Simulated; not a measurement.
# V_Li in LiF (Fm-3m), charge 0

Aim: the structure, spin and electronic states of V_Li in LiF (Fm-3m) with charge 0. The model is a cell of 54 host atoms with 1 Li taken out.

Method: plane-wave PAW DFT, PBEsol; relaxation and single points of a defect supercell.

### 1. Set-up

The cell holds 53 atoms: 26 Li and 27 F. Cell: a = 8.499 Å, b = 8.499 Å, c = 8.499 Å, α = 60.0°, β = 60.0°, γ = 60.0°. It derives from LiF (space group Fm-3m). Nearest the centre at fractional (0.667, 0.667, 0.333): F28 at 2.00 Å, F32 at 2.00 Å, F44 at 2.00 Å, F34 at 2.00 Å, F46 at 2.00 Å, F50 at 2.00 Å, Li13 at 2.83 Å, Li9 at 2.83 Å.

Screening for the image-charge correction: ε∞ = 2.09, ε0 = 9.46, from a response run on this crystal (DFPT, PBEsol) at that run's own cell.

The cell's shortest repeat is 8.5 Å.

The run is spin-polarised, with the moment locked to 1 μB.

### 2. Relaxing the atoms, PBEsol

Random displacements of about 0.05 Å break the site symmetry at the start, so that the relaxation can reach a distorted minimum if there is one. Forces are taken at one point at (¼, ¼, ¼). The electron count is odd, so at least one spin is unpaired; this run locks the moment at 1 μB.

q0_M1.relax/input.yaml

```yaml
crystal:
  lattice:
    - [0.0, 6.00988155, 6.00988155]
    - [6.00988155, 0.0, 6.00988155]
    - [6.00988155, 6.00988155, 0.0]
  atoms:
    - { symbol: Li, position: [0.0, 0.0, 0.0] }
    - { symbol: F, position: [0.16666667, 0.16666667, 0.16666667] }
    - { symbol: Li, position: [0.0, 0.0, 0.33333333] }
    - { symbol: F, position: [0.16666667, 0.16666667, 0.5] }
    - { symbol: Li, position: [0.0, 0.0, 0.66666667] }
    - { symbol: F, position: [0.16666667, 0.16666667, 0.83333333] }
    - { symbol: Li, position: [0.0, 0.33333333, 0.0] }
    - { symbol: F, position: [0.16666667, 0.5, 0.16666667] }
    - { symbol: Li, position: [0.0, 0.33333333, 0.33333333] }
    - { symbol: F, position: [0.16666667, 0.5, 0.5] }
    - { symbol: Li, position: [0.0, 0.33333333, 0.66666667] }
    - { symbol: F, position: [0.16666667, 0.5, 0.83333333] }
    - { symbol: Li, position: [0.0, 0.66666667, 0.0] }
    - { symbol: F, position: [0.16666667, 0.83333333, 0.16666667] }
    - { symbol: Li, position: [0.0, 0.66666667, 0.33333333] }
    - { symbol: F, position: [0.16666667, 0.83333333, 0.5] }
    - { symbol: Li, position: [0.0, 0.66666667, 0.66666667] }
    - { symbol: F, position: [0.16666667, 0.83333333, 0.83333333] }
    - { symbol: Li, position: [0.33333333, 0.0, 0.0] }
    - { symbol: F, position: [0.5, 0.16666667, 0.16666667] }
    - { symbol: Li, position: [0.33333333, 0.0, 0.33333333] }
    - { symbol: F, position: [0.5, 0.16666667, 0.5] }
    - { symbol: Li, position: [0.33333333, 0.0, 0.66666667] }
    - { symbol: F, position: [0.5, 0.16666667, 0.83333333] }
    - { symbol: Li, position: [0.33333333, 0.33333333, 0.0] }
    - { symbol: F, position: [0.5, 0.5, 0.16666667] }
    - { symbol: Li, position: [0.33333333, 0.33333333, 0.33333333] }
    - { symbol: F, position: [0.5, 0.5, 0.5] }
    - { symbol: Li, position: [0.33333333, 0.33333333, 0.66666667] }
    - { symbol: F, position: [0.5, 0.5, 0.83333333] }
    - { symbol: Li, position: [0.33333333, 0.66666667, 0.0] }
    - { symbol: F, position: [0.5, 0.83333333, 0.16666667] }
    - { symbol: Li, position: [0.33333333, 0.66666667, 0.33333333] }
    - { symbol: F, position: [0.5, 0.83333333, 0.5] }
    - { symbol: Li, position: [0.33333333, 0.66666667, 0.66666667] }
    - { symbol: F, position: [0.5, 0.83333333, 0.83333333] }
    - { symbol: Li, position: [0.66666667, 0.0, 0.0] }
    - { symbol: F, position: [0.83333333, 0.16666667, 0.16666667] }
    - { symbol: Li, position: [0.66666667, 0.0, 0.33333333] }
    - { symbol: F, position: [0.83333333, 0.16666667, 0.5] }
    - { symbol: Li, position: [0.66666667, 0.0, 0.66666667] }
    - { symbol: F, position: [0.83333333, 0.16666667, 0.83333333] }
    - { symbol: Li, position: [0.66666667, 0.33333333, 0.0] }
    - { symbol: F, position: [0.83333333, 0.5, 0.16666667] }
    - { symbol: Li, position: [0.66666667, 0.33333333, 0.33333333] }
    - { symbol: F, position: [0.83333333, 0.5, 0.5] }
    - { symbol: Li, position: [0.66666667, 0.33333333, 0.66666667] }
    - { symbol: F, position: [0.83333333, 0.5, 0.83333333] }
    - { symbol: Li, position: [0.66666667, 0.66666667, 0.0] }
    - { symbol: F, position: [0.83333333, 0.83333333, 0.16666667] }
    - { symbol: F, position: [0.83333333, 0.83333333, 0.5] }
    - { symbol: Li, position: [0.66666667, 0.66666667, 0.66666667] }
    - { symbol: F, position: [0.83333333, 0.83333333, 0.83333333] }
  host:
    repeats: [3, 3, 3]
    atoms:
      - { symbol: Li, position: [0.0, 0.0, 0.0] }
      - { symbol: F, position: [0.5, 0.5, 0.5] }
basis:
  ecutwfc: 420
  xc_grid: 2
hamiltonian:
  xc: pbesol
  pseudopotentials: { kind: paw, paw: { folder: soft_1 }, xc_functional: pbe }
kpoints:
  mp_grid: { grid: [1, 1, 1], shift: [0.25, 0.25, 0.25] }
magnetization:
  spin_polarized: true
  initial_magnetization: 1
  spin_locking: { lock_magnetization: hard }
scf:
  occupations: { method: fixed }
  max_iter: 80
output:
  forces: true
  charged_corrections:
    epsilon: 2.09
    static_epsilon: 9.46
    defect_position: [0.666667, 0.666667, 0.333333]
relax:
  f_tol: 0.02
  max_steps: 80
  random_displacement: { amplitude: 0.05, seed: 2250 }
checkpoint:
  write: "../q0_M1.relax.run"
  compress: false
  write_wavefunctions: true
  write_every: 100000
```

Started as:

```sh
dft run input.yaml --threads 4 --pin off --max-ram 7536MiB --backend cpu --events-out ev --progress --plain --runs-dir out
```

Numbers of over 12 decimals in the logs are rounded to 6 here.

Log:

```text
[... repeated set-up lines and file paths are left out, and long positions are rounded to six places ...]
Engine: dft, aarch64-unknown-linux-gnu
Pseudopotentials: kind: paw
Pseudopotential: Li, paw, valence charge 3, recommended cutoff 420 eV (normal), soft_1/Li.paw
Pseudopotential: F, paw, valence charge 7, recommended cutoff 420 eV (normal), soft_1/F.paw
Functional definition: PBEsol
  exchange = pbesol_x
  correlation = pbesol_c
Crystal: 53 atoms, lattice volume = 434.138 Å³
Basis set: ecut = 420 eV, 8441 PW (Γ), exchange–correlation on 120×120×120 points (8 copies of the dense FFT grid, shifted against one another)
Bands: 187, of which v1, the nominal top of the filled ones, is band 134 counted from 1 (133 counted from 0)
Symmetry: 1 space group operations
k-points: 1
Non-local potential: Li, projectors of the file, l = 0: 3, l = 1: 2, l = 2: 1
Non-local potential: F, projectors of the file, l = 0: 2, l = 1: 2, l = 2: 1
PAW form: soft (Blöchl's): semilocal exchange-correlation on the pseudo side does not see the compensation charge
PAW frozen core: F, regenerated for the run's functional, and the local potential with it (the file was generated under x = pbe(κ = 0.804, μ = 0.219515), c = pbe(β = 0.066725))
PAW one-centre angular grid: Li, 110 points (default); XC on 64 Gauss nodes
PAW one-centre angular grid: F, 110 points (default); XC on 64 Gauss nodes
Initial density: superposition of atomic densities (chi_scale 0.1, normalization cell, long waves kept (reshape's long-wave potential 0.26 eV rms))
Starting moments: Σ|m| = 1 μB on 53 of 53 sites
Initial wavefunctions: pseudopotential atomic-orbital guess
Functional: x = pbesol(κ = 0.804, μ = 0.123457), c = pbesol(β = 0.046)
SCF iter   1: F=—  HF=-26965.363930 eV  |F-HF|=—  |Δ(HF+E_count)|=         —  Δρ=4.19e-2 (↑2.89e-2 ↓4.19e-2)  dr2=1.38e1  dr2_m=6.36e-1  M=1.000 μB ∫|m|=1.039 μB  β_m=0.30  ethr=3.10e-3  ⟨swp⟩=5.0  Hψ=1244  notcnv=0  defer=90
preconditioner: auto → Resta (q_TF=auto, 2.516 Å⁻¹)  ε∞=2.8  [insulator: Δε(μ)=0.054 eV  Ē_g=19.449 eV  n_scr=112 (ndim 8)  ℏωp=26.1 eV  f_vac=0.000  ε∞_Penn≈2.8]
spin=Collinear: Resta preconditioning applied to the charge; magnetization (m = ρ↑ − ρ↓) channel mixes plain (no charge-response kernel on spin).
SCF iter   2: F=—  HF=-26965.657602 eV  |F-HF|=—  |Δ(HF+E_count)|=   2.94e-1  Δρ=3.45e-2 (↑2.04e-2 ↓3.45e-2)  dr2=8.07e0  dr2_m=6.27e-1  M=1.000 μB ∫|m|=1.059 μB  β_m=0.40  ethr=3.10e-3  ⟨swp⟩=2.0  Hψ=432  notcnv=0  defer=102
SCF iter   3: F=—  HF=-26966.380280 eV  |F-HF|=—  |Δ(HF+E_count)|=   7.23e-1  Δρ=2.75e-2 (↑1.49e-2 ↓2.75e-2)  dr2=4.94e0  dr2_m=4.25e-1  M=1.000 μB ∫|m|=1.087 μB  β_m=0.43  ethr=3.02e-3  ⟨swp⟩=2.0  Hψ=424  notcnv=0  defer=103
[...]
SCF iter   8: F=—  HF=-26966.449642 eV  |F-HF|=—  |Δ(HF+E_count)|=   1.46e-1  Δρ=1.39e-2 (↑2.18e-3 ↓1.39e-2)  dr2=8.14e-1  dr2_m=1.70e-1  M=1.000 μB ∫|m|=1.088 μB  β_m=0.50  ethr=1.00e-3  ⟨swp⟩=1.5  Hψ=284  notcnv=0  defer=91
SCF iter   9: F=—  HF=-26966.507464 eV  |F-HF|=—  |Δ(HF+E_count)|=   5.78e-2  Δρ=2.62e-2 (↑1.35e-3 ↓2.62e-2)  dr2=2.94e0  dr2_m=6.62e-1  M=1.000 μB ∫|m|=1.114 μB  β_m=0.35  ethr=3.05e-4  ⟨swp⟩=1.5  Hψ=336  notcnv=0  defer=95  recentre
SCF iter  10: F=—  HF=-26966.394809 eV  |F-HF|=—  |Δ(HF+E_count)|=   1.13e-1  Δρ=1.74e-2 (↑9.97e-4 ↓1.74e-2)  dr2=1.23e0  dr2_m=2.98e-1  M=1.000 μB ∫|m|=1.101 μB  β_m=0.43  ethr=3.05e-4  ⟨swp⟩=1.5  Hψ=284  notcnv=0  defer=93
[...]
SCF iter  71: F=-26966.143584 eV  HF=-26966.391044 eV  |F-HF|=2.47e-1  |Δ(HF+E_count)|=   1.18e-4  Δρ=8.80e-3 (↑6.15e-5 ↓8.80e-3)  dr2=2.99e-1  dr2_m=7.70e-2  M=1.000 μB ∫|m|=1.076 μB  β_m=0.00  ethr=2.98e-5  ⟨swp⟩=1.0  Hψ=283  notcnv=0  defer=91  recentre
SCF iter  72: F=-26966.278486 eV  HF=-26966.391008 eV  |F-HF|=1.13e-1  |Δ(HF+E_count)|=   3.67e-5  Δρ=6.30e-3 (↑6.16e-5 ↓6.30e-3)  dr2=1.40e-1  dr2_m=3.95e-2  M=1.000 μB ∫|m|=1.073 μB  β_m=0.00  ethr=2.98e-5  ⟨swp⟩=1.0  Hψ=283  notcnv=0  defer=91
SCF iter  73: F=-26966.138924 eV  HF=-26966.391049 eV  |F-HF|=2.52e-1  |Δ(HF+E_count)|=   4.12e-5  Δρ=8.88e-3 (↑6.13e-5 ↓8.88e-3)  dr2=3.05e-1  dr2_m=7.83e-2  M=1.000 μB ∫|m|=1.076 μB  β_m=0.00  ethr=2.98e-5  ⟨swp⟩=1.0  Hψ=283  notcnv=0  defer=91
SCF iter  74: F=-26966.146998 eV  HF=-26966.391038 eV  |F-HF|=2.44e-1  |Δ(HF+E_count)|=   1.05e-5  Δρ=8.75e-3 (↑6.11e-5 ↓8.75e-3)  dr2=2.95e-1  dr2_m=7.60e-2  M=1.000 μB ∫|m|=1.076 μB  β_m=0.00  ethr=2.98e-5  ⟨swp⟩=1.0  Hψ=283  notcnv=0  defer=91
SCF iter  75: F=-26965.981982 eV  HF=-26966.391254 eV  |F-HF|=4.09e-1  |Δ(HF+E_count)|=   2.15e-4  Δρ=1.12e-2 (↑6.30e-5 ↓1.12e-2)  dr2=4.93e-1  dr2_m=1.25e-1  M=1.000 μB ∫|m|=1.083 μB  β_m=0.00  ethr=2.98e-5  ⟨swp⟩=1.0  Hψ=283  notcnv=0  defer=91
SCF iter  76: F=-26966.062781 eV  HF=-26966.391404 eV  |F-HF|=3.29e-1  |Δ(HF+E_count)|=   1.51e-4  Δρ=9.98e-3 (↑5.35e-5 ↓9.98e-3)  dr2=3.95e-1  dr2_m=9.89e-2  M=1.000 μB ∫|m|=1.078 μB  β_m=0.00  ethr=2.98e-5  ⟨swp⟩=1.0  Hψ=283  notcnv=0  defer=91
SCF iter  77: F=-26965.939680 eV  HF=-26966.391861 eV  |F-HF|=4.52e-1  |Δ(HF+E_count)|=   4.57e-4  Δρ=1.17e-2 (↑6.46e-5 ↓1.17e-2)  dr2=5.45e-1  dr2_m=1.37e-1  M=1.000 μB ∫|m|=1.085 μB  β_m=0.00  ethr=2.98e-5  ⟨swp⟩=1.0  Hψ=283  notcnv=0  defer=91
SCF iter  78: F=-26965.943441 eV  HF=-26966.391829 eV  |F-HF|=4.48e-1  |Δ(HF+E_count)|=   3.24e-5  Δρ=1.17e-2 (↑6.49e-5 ↓1.17e-2)  dr2=5.40e-1  dr2_m=1.36e-1  M=1.000 μB ∫|m|=1.085 μB  β_m=0.00  ethr=2.98e-5  ⟨swp⟩=1.0  Hψ=665  notcnv=0
SCF iter  79: F=-26966.004679 eV  HF=-26966.391283 eV  |F-HF|=3.87e-1  |Δ(HF+E_count)|=   5.46e-4  Δρ=1.10e-2 (↑5.93e-5 ↓1.10e-2)  dr2=4.68e-1  dr2_m=1.21e-1  M=1.000 μB ∫|m|=1.084 μB  β_m=0.00  ethr=2.98e-5  ⟨swp⟩=1.0  Hψ=665  notcnv=0
SCF iter  80: F=-26966.182971 eV  HF=-26966.391199 eV  |F-HF|=2.08e-1  |Δ(HF+E_count)|=   8.43e-5  Δρ=8.25e-3 (↑4.65e-5 ↓8.25e-3)  dr2=2.54e-1  dr2_m=6.77e-2  M=1.000 μB ∫|m|=1.074 μB  β_m=0.00  ethr=2.98e-5  ⟨swp⟩=1.0  Hψ=665  notcnv=0
Error: did not converge after 80 iterations: dr2 = 2.54e-1 (threshold 1.00e-5), under the density mixer `msr1`, which `scf.mixing.algorithm: auto` chose by the deck's other keys (a typed `msr1` with `scf.mixing.negative_modes: turned` turns such directions [...]
```

Elapsed: 47 s, on 4 threads of Arm Neoverse V1, shared host; peak memory 1 GiB.

In the SCF lines HF is the Harris–Foulkes energy and dr2 the Hartree energy of the density residual, in eV; the loop may stop once dr2 is under the threshold and the program's other checks hold. Hψ counts applications of the Hamiltonian.

Residual by cycle:

cycle, log10 residual and a bar from the least value:
```
        1        1.1 ##############################
        8       -0.1 ##########
       15       -0.1 ##########
       23        0.0 ############
       30       -0.2 #########
       37       -0.4 ####
       44       -0.7 
       51       -0.4 #####
       58       -0.5 ###
       66       -0.4 ####
       73       -0.5 ###
       80       -0.6 ##
```

No converged result was reached; the numbers in the log don't describe the system.

After 80 cycles the residual stands at 0.25, against 0.45 at cycle 41 and a least value of 0.079. The cap of 80 cycles in the input ended the loop.

The program's message: “Error: did not converge after 80 iterations: dr2 = 2.54e-1 (threshold 1.00e-5), under the density mixer `msr1`, which `scf.mixing.algorithm: auto` chose by the deck's other keys (a typed `msr1` with ` …”

### 3. Relaxation

Random displacements of about 0.05 Å break the site symmetry at the start, so that the relaxation can reach a distorted minimum if there is one. Forces are taken at one point at (¼, ¼, ¼). The electron count is odd, so at least one spin is unpaired; this run locks the moment at 1 μB.

The mend: a small smearing, so that levels that cross can share an electron.

q0_M1.relax_smeared/input.yaml, as its differences from q0_M1.relax/input.yaml of step 2:

```diff
@@ -77,3 +77,3 @@
 scf:
-  occupations: { method: fixed }
+  occupations: { method: fermi_dirac, width: 0.01 }
   max_iter: 80
@@ -90,3 +90,3 @@
 checkpoint:
-  write: "../q0_M1.relax.run"
+  write: "../q0_M1.relax_smeared.run"
   compress: false
```

Log:

```text
[...]
Crystal: 53 atoms, lattice volume = 434.138 Å³
Basis set: ecut = 420 eV, 8441 PW (Γ), exchange–correlation on 120×120×120 points (8 copies of the dense FFT grid, shifted against one another)
Bands: 187, of which v1, the nominal top of the filled ones, is band 134 counted from 1 (133 counted from 0)
Symmetry: 1 space group operations
k-points: 1
[...]
Starting moments: Σ|m| = 1 μB on 53 of 53 sites
[...]
SCF iter   1: F=—  HF=-26965.364003 eV  |F-HF|=—  |Δ(HF+E_count)|=         —  Δρ=4.12e-2 (↑2.89e-2 ↓4.12e-2)  dr2=1.36e1  dr2_m=5.84e-1  M=1.000 μB ∫|m|=1.037 μB  β_m=0.30  ethr=3.10e-3  ⟨swp⟩=6.0  Hψ=1649  notcnv=0  defer=44
[...]
SCF iter  27: F=-26966.409667 eV  HF=-26966.409669 eV  |F-HF|=1.92e-6  |Δ(HF+E_count)|=   9.83e-8  Δρ=2.69e-5 (↑5.49e-6 ↓2.69e-5)  dr2=2.58e-6  dr2_m=7.55e-7  M=1.000 μB ∫|m|=1.059 μB  ethr=3.75e-9  ⟨swp⟩=2.0  Hψ=560  notcnv=0
SCF 1 converged in 27 iterations: F = -26966.409667 eV  dr2 = 2.58e-6
[...]
relax step   1: F+E_penalty+E_count = -26966.40966675 eV  Δ(F+E_penalty+E_count) = +0.000e0 eV  max|allowed force component| = 8.571e-1 eV/Å  Δτ_max = 0.0000 Å  (27 SCF iters, dr2 threshold 1.00e-5 eV, accepted)
[... the SCF cycles and remarks between the steps are left out from here to the last step ...]
relax step   2: F+E_penalty+E_count = -26966.85859596 eV  Δ(F+E_penalty+E_count) = -4.489e-1 eV  max|allowed force component| = 4.001e-1 eV/Å  Δτ_max = 0.0925 Å  (22 SCF iters, dr2 threshold 4.59e-5 eV, accepted)
relax step   3: F+E_penalty+E_count = -26966.77340920 eV  Δ(F+E_penalty+E_count) = +8.519e-2 eV  max|allowed force component| = 3.027e-1 eV/Å  Δτ_max = 0.2000 Å  (13 SCF iters, dr2 threshold 1.00e-5 eV, rejected (line search))
relax step   4: F+E_penalty+E_count = -26967.08883886 eV  Δ(F+E_penalty+E_count) = -2.302e-1 eV  max|allowed force component| = 1.116e-1 eV/Å  Δτ_max = 0.0735 Å  (28 SCF iters, accepted)
relax step   5: F+E_penalty+E_count = -26967.09395836 eV  Δ(F+E_penalty+E_count) = -5.120e-3 eV  max|allowed force component| = 3.377e-2 eV/Å  Δτ_max = 0.0201 Å  (18 SCF iters, dr2 threshold 9.69e-7 eV, accepted)
SCF iter   1: F=—  HF=-26967.094257 eV  |F-HF|=—  |Δ(HF+E_count)|=         —  Δρ=1.85e-3 (↑2.39e-4 ↓1.85e-3)  dr2=1.71e-2  dr2_m=3.31e-3  M=1.000 μB ∫|m|=1.064 μB  β_m=0.30  ethr=4.48e-5  ⟨swp⟩=5.0  Hψ=776  notcnv=0  defer=56
[...]
SCF iter  14: F=-26967.094548 eV  HF=-26967.094548 eV  |F-HF|=4.43e-8  |Δ(HF+E_count)|=   3.28e-8  Δρ=5.73e-6 (↑1.51e-6 ↓5.73e-6)  dr2=8.80e-8  dr2_m=3.73e-8  M=1.000 μB ∫|m|=1.064 μB  ethr=3.75e-11  ⟨swp⟩=2.0  Hψ=797  notcnv=0
SCF 6 converged in 14 iterations: F = -26967.094548 eV  dr2 = 8.80e-8
relax step   6: F+E_penalty+E_count = -26967.09454804 eV  Δ(F+E_penalty+E_count) = -5.897e-4 eV  max|allowed force component| = 7.762e-3 eV/Å  Δτ_max = 0.0054 Å  (14 SCF iters, accepted)
NSCF: frozen V_eff on 1 k-points
the band table was solved once a step of the walk had ended and its energy, with any forces and stress, was formed, with the checks that follow a solve (1600 applications of the Hamiltonian). They found nothing against the state; [...]
SCF converged after 14 iterations
Stability checked in part: among states of this total moment the steps that led to this state did not find it unstable. No probe was made; neither looks for a lower state of another moment (fixed_total_moment; see scf.lower_state_search)
Magnetization: 1.0000 μB (134.0000 up, 133.0000 down)
Absolute magnetization: 1.0634 μB (∫|ρ↑−ρ↓|, with the PAW one-centre terms)
[...]
Per-site moments (μB) at R_I (Å): [(0.000103159, 0.790187), (0.035852, 0.824824), (-0.000103437, 0.824824), [... 50 left out ...]
Free energy (F): -26967.094548 eV
[...]
Internal energy: -26967.078580 eV  (E = F + TS)
E sigma→0 (E₀):  -26967.086564 eV
Entropy (-TS):   -0.015968 eV (-0.301 meV/atom)
Fermi energy:    0.851546 (↑ 5.425242, ↓ 0.851546) eV
[...]
--- Forces (eV/Å), atoms counted from 1 ---
  atom   1  Li     0.00011921    -0.00133255     0.00747071
  atom   2  F      0.00266688     0.00182212    -0.00027660
  [... 25 atoms left out ...]
  atom  28  F     -0.00138218    -0.00077316    -0.00024498
  [... 3 atoms left out ...]
  atom  32  F     -0.00091435    -0.00088854    -0.00043398
  [... 1 atom left out ...]
  atom  34  F      0.00124003     0.00116141     0.00069651
  atom  35  Li     0.00094475    -0.00039790    -0.00061453
  [... 8 atoms left out ...]
  atom  44  F     -0.00043325     0.00029269     0.00004375
  atom  45  Li     0.00062096     0.00027138    -0.00043464
  atom  46  F      0.00039023     0.00052345     0.00213165
  atom  47  Li     0.00029224    -0.00060710    -0.00329018
  [... 2 atoms left out ...]
  atom  50  F     -0.00011121     0.00223307     0.00023895
  [... 1 atom left out ...]
  atom  52  Li     0.00078001    -0.00128306    -0.00042638
  [... 1 atom left out ...]
  max |Σ_I F_I| component: 8.25e-5 eV/Å
--- Band table (eV) ---
[...]
--- Relaxed structure (6 steps of the walk, 5 accepted, 0 SCFs on fresh bases) ---
  F+E_penalty+E_count = -26967.09454804 eV   max|allowed force component| = 7.762e-3 eV/Å
  atoms:
    - { symbol: Li, position: [0.000527, 0.001001, 0.001090] }
    - { symbol: F, position: [0.165856, 0.166329, 0.167677] }
    [... 25 atoms left out ...]
    - { symbol: F, position: [0.490502, 0.491004, 0.510085] }
    [... 3 atoms left out ...]
    - { symbol: F, position: [0.490521, 0.841684, 0.159402] }
    [... 1 atom left out ...]
    - { symbol: F, position: [0.490477, 0.841612, 0.509949] }
    - { symbol: Li, position: [0.340062, 0.666303, 0.660461] }
    [... 8 atoms left out ...]
    - { symbol: F, position: [0.841141, 0.491032, 0.159401] }
    - { symbol: Li, position: [0.665799, 0.339047, 0.334646] }
    - { symbol: F, position: [0.841122, 0.490961, 0.509983] }
    - { symbol: Li, position: [0.665952, 0.340587, 0.660405] }
    [... 2 atoms left out ...]
    - { symbol: F, position: [0.841132, 0.841658, 0.159300] }
    [... 1 atom left out ...]
    - { symbol: Li, position: [0.665895, 0.666327, 0.661961] }
    [... 1 atom left out ...]
```

Elapsed: 86 s, on 4 threads; peak memory 1.2 GiB; 5.4 min of CPU time.

The steps of the relaxation:

```csv
step,energy less that of the first step (eV),largest force component (eV/Å)
1,0.0000,0.8571
2,-0.4489,0.4001
3,-0.3637,0.3027
4,-0.6792,0.1116
5,-0.6843,0.0338
6,-0.6849,0.0078
```

Relaxation step 3 was tried and not accepted.

The atoms that moved most (Å, from the sites as typed, ahead of the random displacement, the mean shift of all atoms taken out):

```csv
atom,dx,dy,dz,length
F50,0.000,0.000,0.104,0.104
F28,0.000,0.001,-0.104,0.104
F46,0.000,0.104,0.000,0.104
F44,-0.104,0.000,0.000,0.104
F32,0.000,-0.104,0.000,0.104
F34,0.103,0.000,0.000,0.103
Li13,0.046,0.000,-0.046,0.065
Li37,0.000,0.047,-0.045,0.065
```

The largest force component ends at 0.0078 eV/Å, within the tolerance of 0.02 eV/Å. The energy fell by 0.68 eV, counted from the randomly displaced start.

Neighbours of the ideal centre at the end:

```csv
atom,distance (Å)
F50,2.100
F44,2.101
F32,2.104
F46,2.110
F34,2.113
F28,2.114
Li13,2.759
Li37,2.761
Li9,2.766
Li21,2.771
Li49,2.776
Li47,2.776
Li35,2.778
Li15,2.779
Li39,2.781
Li45,2.783
```

(Part 1 of 2 ends here.)

[Logs are printed without paths, hosts, clocks, repeated set-up lines and the standing remarks that a program may print on its own settings, such as how far it seeks lower states.]

[Hosts, paths, dates, database ids (printed as entryN), source tags and the programs' standing remarks are cut or masked in the printed files.]

[A defect's name tells the site on which it was built; relaxed atoms can leave that site.]

[For some hosts the program warned that the k-mesh of the response run may be too coarse for force constants and the static dielectric constant; such warnings are not shown here.]
